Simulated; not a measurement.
# Cd2P3Cl (C2/c): the host for defect calculations, part 2 of 3

Aim: the runs on the perfect crystal Cd2P3Cl (C2/c) that a defect calculation needs first.

Plane-wave PAW DFT, PBEsol; relaxation of the host's cell and atoms; PAW set soft_1 (the session's first sound run).

So far: Starting point; Host cell relaxation.

**3. Dielectric tensors of the host**

The response to a uniform electric field gives the electronic dielectric tensor.

This step: plane-wave PAW DFPT, PBEsol; dielectric tensors, Born charges and zone-centre modes of the host; PAW set soft_1.

Input file eps/input.yaml:

```yaml
crystal:
  lattice:
    - [3.9766616945, -4.4855432354, -0.0101855635]
    - [3.9766616945, 4.4855432354, -0.0101855635]
    - [-1.3970522167, 0.0, 7.3768338119]
  atoms:
    - { symbol: Cd, position: [0.5886173671, 0.8957938355, 0.289836987] }
    - { symbol: Cd, position: [0.1042061645, 0.4113826329, 0.210163013] }
    - { symbol: Cd, position: [0.4113826329, 0.1042061645, 0.710163013] }
    - { symbol: Cd, position: [0.8957938355, 0.5886173671, 0.789836987] }
    - { symbol: P, position: [0.427785144, 0.3359314538, 0.0321568922] }
    - { symbol: P, position: [0.6640685462, 0.572214856, 0.4678431078] }
    - { symbol: P, position: [0.572214856, 0.6640685462, 0.9678431078] }
    - { symbol: P, position: [0.3359314538, 0.427785144, 0.5321568922] }
    - { symbol: P, position: [0.6976080489, 0.3023919511, 0.25] }
    - { symbol: P, position: [0.3023919511, 0.6976080489, 0.75] }
    - { symbol: Cl, position: [0.1360351331, 0.8639648669, 0.25] }
    - { symbol: Cl, position: [0.8639648669, 0.1360351331, 0.75] }
basis:
  ecutwfc: 420
hamiltonian:
  xc: pbesol
  pseudopotentials: { kind: paw, paw: { folder: soft_1 }, xc_functional: pbe }
kpoints:
  mp_grid: { grid: [4, 4, 4] }
scf:
  occupations: { method: fixed }
  max_iter: 100
phonons:
  method: dfpt
  dielectric: true
  rigid_motions: translations
```

Run with:

```console
$ dft run input.yaml --threads 8 --pin off --max-ram 15073MiB --backend cpu --events-out ev --progress --plain --runs-dir out
```

Numbers of over 12 decimals in the logs are rounded to 6 here.

What it wrote:

```text
[...]
Crystal: 12 atoms, lattice volume = 263.041 Å³
Basis set: ecut = 420 eV, 5105 PW (Γ), exchange–correlation on 90×90×108 points (8 copies of the dense FFT grid, shifted against one another)
Bands: 75, of which v1, the nominal top of the filled ones, is band 62 counted from 1 (61 counted from 0)
Symmetry: 4 space group operations
k-points: 36 of 64 (irreducible under 1 space group operation, time reversal used)
[...]
SCF iter   1: F=—  HF=-39306.462349 eV  |F-HF|=—  |Δ(HF+E_count)|=         —  Δρ=5.33e-2  dr2=1.49e1  ethr=3.10e-3  ⟨swp⟩=6.0  Hψ=10841  notcnv=0  defer=345
[...]
SCF iter  12: F=-39302.701405 eV  HF=-39302.701405 eV  |F-HF|=1.46e-11  |Δ(HF+E_count)|=  3.42e-10  Δρ=1.35e-7  dr2=5.89e-11  ethr=1.00e-12  ⟨swp⟩=20.4  Hψ=21760  notcnv=0
SCF 1 converged in 12 iterations: F = -39302.701405 eV  dr2 = 5.89e-11
[...]
NSCF: frozen V_eff on 3 k-points
DFPT response loops at Γ: preconditioner auto → Resta (q_TF=auto, 2.407 Å⁻¹)  ε∞=6.9 (no band partly filled); β = 1.00, the filter's whole step (`scf.mixing.beta` (0.50) is not read by the response loops at its default; [...]
── the response to a field inside a basis, on 8×8×8 k-points: an SCF that follows is theirs, and a resumed run solves both again ──
Bands: 63, of which v1, the nominal top of the filled ones, is band 62 counted from 1 (61 counted from 0)
k-points: 144 of 512
[...]
Eigensolver: Dense (144 Hₖ)
SCF iter   1: F=—  HF=-39302.533224 eV  |F-HF|=—  |Δ(HF+E_count)|=         —  Δρ=4.39e-4  dr2=1.81e-4  ethr=1.00e-1
[...]
SCF iter   5: F=-39302.533233 eV  HF=-39302.533233 eV  |F-HF|=1.42e-8  |Δ(HF+E_count)|=   1.63e-8  Δρ=3.01e-6  dr2=2.86e-8  ethr=3.02e-10
SCF 1 converged in 5 iterations: F = -39302.533233 eV  dr2 = 2.86e-8
[...]
WARN: field response: inside a basis, on 8×8×8 points, no mesh in reach settles it: take ε∞, Z* and everything formed from them with what they may err, as stated (eps_inf_uncertainty, zstar_uncertainty_e), and compare with field_mesh: kpoints on a denser [...]
WARN: field response: ε∞ stands inside a basis, on 8×8×8 points; [...]
SCF converged after 12 iterations
Free energy (F): -39302.701405 eV
[...]
Internal energy: -39302.701405 eV  (E = F + TS)
E sigma→0 (E₀):  -39302.701405 eV
Fermi energy:    7.592487 eV
[...]
--- Band table (eV; the first three rows and the last of 36) ---
[...]
[... further k-points left out ...]
--- Phonons (Γ-DFPT): 12 representative perturbations + reference, on 36 of 64 k-points (Σ response iterations 48) ---
  k mesh reduced under 1 symmetry operation, with k and −k counted as one. Each operation leaves every solved perturbation unchanged. A smaller set is not considered because the run solves the response to a homogeneous field
  ASR residual: 1.124e-4 → 0.000e0 eV/Å²; symmetrization residual: 1.005e-5 eV/Å²
  ASR residual per site (eV/Å²): 2.61e-5 2.61e-5 2.61e-5 2.61e-5 4.41e-5 4.41e-5 4.41e-5 4.41e-5 3.57e-5 3.57e-5 1.12e-4 1.12e-4
  Γ frequencies (cm⁻¹): 0.00 0.00 0.00 37.00 58.11 60.44 68.98 70.95 71.55 71.96 77.54 82.71 92.25 109.57 111.40 140.37 140.57 147.77 159.41 172.95 174.36 204.00 233.64 277.87 290.19 325.25 326.58 327.04 335.90 351.23 434.56 439.39 443.25 447.84 463.50 465.90
  ε∞ (high-frequency dielectric tensor):
        8.354709    -0.000000    -0.166795
       -0.000000     8.457073     0.000000
       -0.166795     0.000000     9.964740
  ε⁰ (static dielectric tensor: ions relaxed, cell fixed):
       13.722444     0.000000     0.705470
        0.000000    12.222549     0.000000
        0.705470     0.000000    18.468049
  ε⁰ − ε∞ (ionic part):
        5.367735     0.000000     0.872265
        0.000000     3.765476     0.000000
        0.872265     0.000000     8.503309
  softest optical mode at Γ: 37.00 cm⁻¹; the repairs (sum rule, projections) moved no ω² at Γ by more than (2.06 cm⁻¹)²
  Born effective charges Z* (e; rows j = field, columns β = displacement):
    site 0:
         2.09710    0.34137    0.09731
         0.39762    1.99846    0.12977
         0.04534    0.10019    2.07056
    site 1:
         2.09710   -0.34137    0.09731
        -0.39762    1.99846   -0.12977
         0.04534   -0.10019    2.07056
    site 2:
         2.09710    0.34137    0.09731
         0.39762    1.99846    0.12977
         0.04534    0.10019    2.07056
    site 3:
         2.09710   -0.34137    0.09731
        -0.39762    1.99846   -0.12977
         0.04534   -0.10019    2.07056
    site 4:
        -0.60211    0.25703   -0.11862
         0.06893   -0.71160   -0.36206
        -0.33233   -0.15155   -1.32229
    site 5:
        -0.60211   -0.25703   -0.11862
        -0.06893   -0.71160    0.36206
        -0.33233    0.15155   -1.32229
    site 6:
        -0.60211    0.25703   -0.11862
         0.06893   -0.71160   -0.36206
        -0.33233   -0.15155   -1.32229
    site 7:
        -0.60211   -0.25703   -0.11862
        -0.06893   -0.71160    0.36206
        -0.33233    0.15155   -1.32229
    site 8:
        -0.72674    0.00000    0.26206
         0.00000   -0.49843   -0.00000
         0.63078    0.00000   -0.22480
    site 9:
        -0.72674    0.00000    0.26206
         0.00000   -0.49843   -0.00000
         0.63078    0.00000   -0.22480
    site 10:
        -2.26324   -0.00000   -0.21945
[...]
site 11:
[...]
Z* charge neutrality: 3.126e-2 e pre-enforcement
  solved inside a basis spanned on kpoints, on 8×8×8 k-points, which do not settle them: ε∞ is read to err by 1.1e-1, Z* by 1.3e-1 e (field_mesh: kpoints solves on kpoints); Z* is corrected for what the basis lacks
  optical modes at Γ without the LO–TO term, one row a degenerate level:
      ω (cm⁻¹)  modes    IR ((D/Å)²/amu)
[...]
optical modes at Γ + LO–TO along q̂ = [1.0000, 0.0000, 0.0000]:
      ω (cm⁻¹)  modes    IR ((D/Å)²/amu)
[...]
optical modes at Γ + LO–TO along q̂ = [0.0000, 1.0000, 0.0000]:
      ω (cm⁻¹)  modes    IR ((D/Å)²/amu)
[...]
optical modes at Γ + LO–TO along q̂ = [0.0000, 0.0000, 1.0000]:
      ω (cm⁻¹)  modes    IR ((D/Å)²/amu)
[...]
294.16      1             3.3441
        325.25      1             1.6074
        326.58      1             0.0000
        327.39      1             1.7423
        335.90      1             0.0000
        351.23      1             0.0000
        434.56      1             0.0000
        441.05      1             2.0228
        443.25      1             0.0823
        447.84      1             0.0000
        463.50      1             0.0000
        465.90      1             0.0000
```

The job ended after 5.3 min (8 threads of Arm Neoverse V2, shared host; peak memory 4.1 GiB; 39 min of CPU time).

Electronic dielectric tensor:

```
 8.35  0.00 -0.17
 0.00  8.46  0.00
-0.17  0.00  9.96
```

Static dielectric tensor:

```
13.72  0.00  0.71
 0.00 12.22  0.00
 0.71  0.00 18.47
```

The principal values of the electronic dielectric tensor are 8.34, 8.46 and 9.98. The principal values of the static dielectric tensor are 12.22, 13.62 and 18.57.

**4. Primitive cell on a dense mesh**

A dense mesh gives the host's converged energy, against which the supercell's sampling is tested.

This step: plane-wave PAW DFT, PBEsol; single point of the host's primitive cell on a dense mesh; PAW set soft_1.

dense/input.yaml, as its differences from eps/input.yaml of step 3:

```diff
@@ -20,2 +20,3 @@
   ecutwfc: 420
+  xc_grid: 2
 hamiltonian:
@@ -24,9 +25,5 @@
 kpoints:
-  mp_grid: { grid: [4, 4, 4] }
+  mp_grid: { grid: [5, 5, 4] }
 scf:
-  occupations: { method: fixed }
-  max_iter: 100
-phonons:
-  method: dfpt
-  dielectric: true
-  rigid_motions: translations
+  occupations: { method: fermi_dirac, width: 0.01 }
+  max_iter: 80
```

What it wrote:

```text
[...]
Crystal: 12 atoms, lattice volume = 263.041 Å³
Basis set: ecut = 420 eV, 5105 PW (Γ), exchange–correlation on 90×90×108 points (8 copies of the dense FFT grid, shifted against one another)
Bands: 74, of which v1, the nominal top of the filled ones, is band 62 counted from 1 (61 counted from 0)
Symmetry: 4 space group operations
[...]
k-points: 33 of 100
[...]
SCF iter   1: F=—  HF=-39306.461819 eV  |F-HF|=—  |Δ(HF+E_count)|=         —  Δρ=5.32e-2  dr2=1.48e1  ethr=3.10e-3  ⟨swp⟩=8.5  Hψ=11698  notcnv=0  defer=11
[...]
SCF iter   3: F=—  HF=-39302.782060 eV  |F-HF|=—  |Δ(HF+E_count)|=   3.71e-1  Δρ=8.24e-3  dr2=2.85e-1  ethr=1.22e-3  ⟨swp⟩=2.9  Hψ=3158  notcnv=0  defer=85
automatic band count: iteration 3 solves 72 bands in place of 74: the levels show a gap, and the empty bands left out lie too high to hold charge; the band table lists the bands solved (type scf.n_extra_bands for more)
SCF iter   4: F=—  HF=-39302.704514 eV  |F-HF|=—  |Δ(HF+E_count)|=   7.75e-2  Δρ=2.13e-3  dr2=1.18e-2  ethr=2.30e-4  ⟨swp⟩=4.6  Hψ=4824  notcnv=0  defer=85
[...]
SCF iter   9: F=-39302.705317 eV  HF=-39302.705317 eV  |F-HF|=2.09e-8  |Δ(HF+E_count)|=   2.50e-6  Δρ=5.34e-6  dr2=1.12e-7  ethr=2.12e-10  ⟨swp⟩=4.0  Hψ=6287  notcnv=0
SCF 1 converged in 9 iterations: F = -39302.705317 eV  dr2 = 1.12e-7
[...]
SCF converged after 9 iterations
Free energy (F): -39302.705317 eV
[...]
Internal energy: -39302.705317 eV  (E = F + TS)
E sigma→0 (E₀):  -39302.705317 eV
Fermi energy:    8.348626 eV
[...]
```

The job ended after 5.7 s (8 threads; peak memory 1.2 GiB).

**5. Self-consistent run**

This step: plane-wave PAW DFT, PBEsol; single point of the defect-free supercell, a test of its k-points; PAW set soft_1.

System of this step: Cd2P3Cl (C2/c). It takes space group C2/c (No. 15, monoclinic). Conventional cell: a = 7.953 Å, b = 8.971 Å, c = 7.508 Å, α = 90.00°, β = 100.87°, γ = 90.00°. Nearest to Cd lie 3 P at 2.51 to 2.62 Å and 1 Cl at 2.67 Å. Nearest to P lie 2 P at 2.19 to 2.20 Å and 2 Cd at 2.54 to 2.62 Å. Nearest to P lie 2 P at 2.20 Å and 2 Cd at 2.51 Å. Nearest to Cl lie 2 Cd at 2.67 Å. Farther neighbours and most contacts between anions are not listed.

Input file pristine.sampling/input.yaml:

```yaml
crystal:
  lattice:
    - [7.953323389, 0.0, -0.0203711269]
    - [0.0, 8.9710864709, 0.0]
    - [-1.3970522167, 0.0, 7.3768338119]
  atoms:
    - { symbol: Cd, position: [0.2422056013, 0.6535882342, 0.289836987] }
    - { symbol: Cd, position: [0.7422056013, 0.1535882342, 0.289836987] }
    - { symbol: Cd, position: [0.2577943987, 0.1535882342, 0.210163013] }
    - { symbol: Cd, position: [0.7577943987, 0.6535882342, 0.210163013] }
    - { symbol: Cd, position: [0.2577943987, 0.8464117658, 0.710163013] }
    - { symbol: Cd, position: [0.7577943987, 0.3464117658, 0.710163013] }
    - { symbol: Cd, position: [0.2422056013, 0.3464117658, 0.789836987] }
    - { symbol: Cd, position: [0.7422056013, 0.8464117658, 0.789836987] }
    - { symbol: P, position: [0.3818582989, 0.9540731549, 0.0321568922] }
    - { symbol: P, position: [0.8818582989, 0.4540731549, 0.0321568922] }
    - { symbol: P, position: [0.1181417011, 0.4540731549, 0.4678431078] }
    - { symbol: P, position: [0.6181417011, 0.9540731549, 0.4678431078] }
    - { symbol: P, position: [0.1181417011, 0.5459268451, 0.9678431078] }
    - { symbol: P, position: [0.6181417011, 0.0459268451, 0.9678431078] }
    - { symbol: P, position: [0.3818582989, 0.0459268451, 0.5321568922] }
    - { symbol: P, position: [0.8818582989, 0.5459268451, 0.5321568922] }
    - { symbol: P, position: [0.0, 0.3023919511, 0.25] }
    - { symbol: P, position: [0.5, 0.8023919511, 0.25] }
    - { symbol: P, position: [0.0, 0.6976080489, 0.75] }
    - { symbol: P, position: [0.5, 0.1976080489, 0.75] }
    - { symbol: Cl, position: [0.0, 0.8639648669, 0.25] }
    - { symbol: Cl, position: [0.5, 0.3639648669, 0.25] }
    - { symbol: Cl, position: [0.0, 0.1360351331, 0.75] }
    - { symbol: Cl, position: [0.5, 0.6360351331, 0.75] }
basis:
  ecutwfc: 420
  xc_grid: 2
hamiltonian:
  xc: pbesol
  pseudopotentials: { kind: paw, paw: { folder: soft_1 }, xc_functional: pbe }
kpoints:
  mp_grid: { grid: [1, 1, 1] }
scf:
  occupations: { method: fermi_dirac, width: 0.01 }
  max_iter: 80
```

What it wrote:

```text
[...]
Crystal: 24 atoms, lattice volume = 526.081 Å³
Basis set: ecut = 420 eV, 10285 PW (Γ), exchange–correlation on 108×120×108 points (8 copies of the dense FFT grid, shifted against one another)
Bands: 148, of which v1, the nominal top of the filled ones, is band 124 counted from 1 (123 counted from 0)
Symmetry: 8 space group operations
[...]
k-points: 1
[...]
SCF iter   1: F=—  HF=-78612.092500 eV  |F-HF|=—  |Δ(HF+E_count)|=         —  Δρ=5.30e-2  dr2=2.95e1  ethr=3.10e-3  ⟨swp⟩=9.0  Hψ=734  notcnv=0
[...]
SCF iter   9: F=-78604.478816 eV  HF=-78604.478816 eV  |F-HF|=3.14e-8  |Δ(HF+E_count)|=   4.42e-6  Δρ=6.53e-6  dr2=3.74e-7  ethr=2.12e-10  ⟨swp⟩=2.0  Hψ=406  notcnv=0
SCF 1 converged in 9 iterations: F = -78604.478816 eV  dr2 = 3.74e-7
[...]
SCF converged after 9 iterations
Free energy (F): -78604.478816 eV
[...]
Internal energy: -78604.478816 eV  (E = F + TS)
E sigma→0 (E₀):  -78604.478816 eV
Fermi energy:    8.287572 eV
[...]
```

Wall time 1.8 s (8 threads); peak memory 0.57 GiB; 7.8 s of CPU time.

Numbers from this step:

- energy over dense mesh: 0.03883 eV/atom

(Continued in part 3 of 3.)

[Logs are printed without paths, hosts, clocks, repeated set-up lines and the standing remarks that a program may print on its own settings, such as how far it seeks lower states.]

[Hosts, paths, dates, database ids (printed as entryN), source tags and the programs' standing remarks are cut or masked in the printed files.]

[Runs of the host that timed out are not shown.]

[For some hosts the program warned that the k-mesh of the response run may be too coarse for force constants and the static dielectric constant; such warnings are not always shown.]
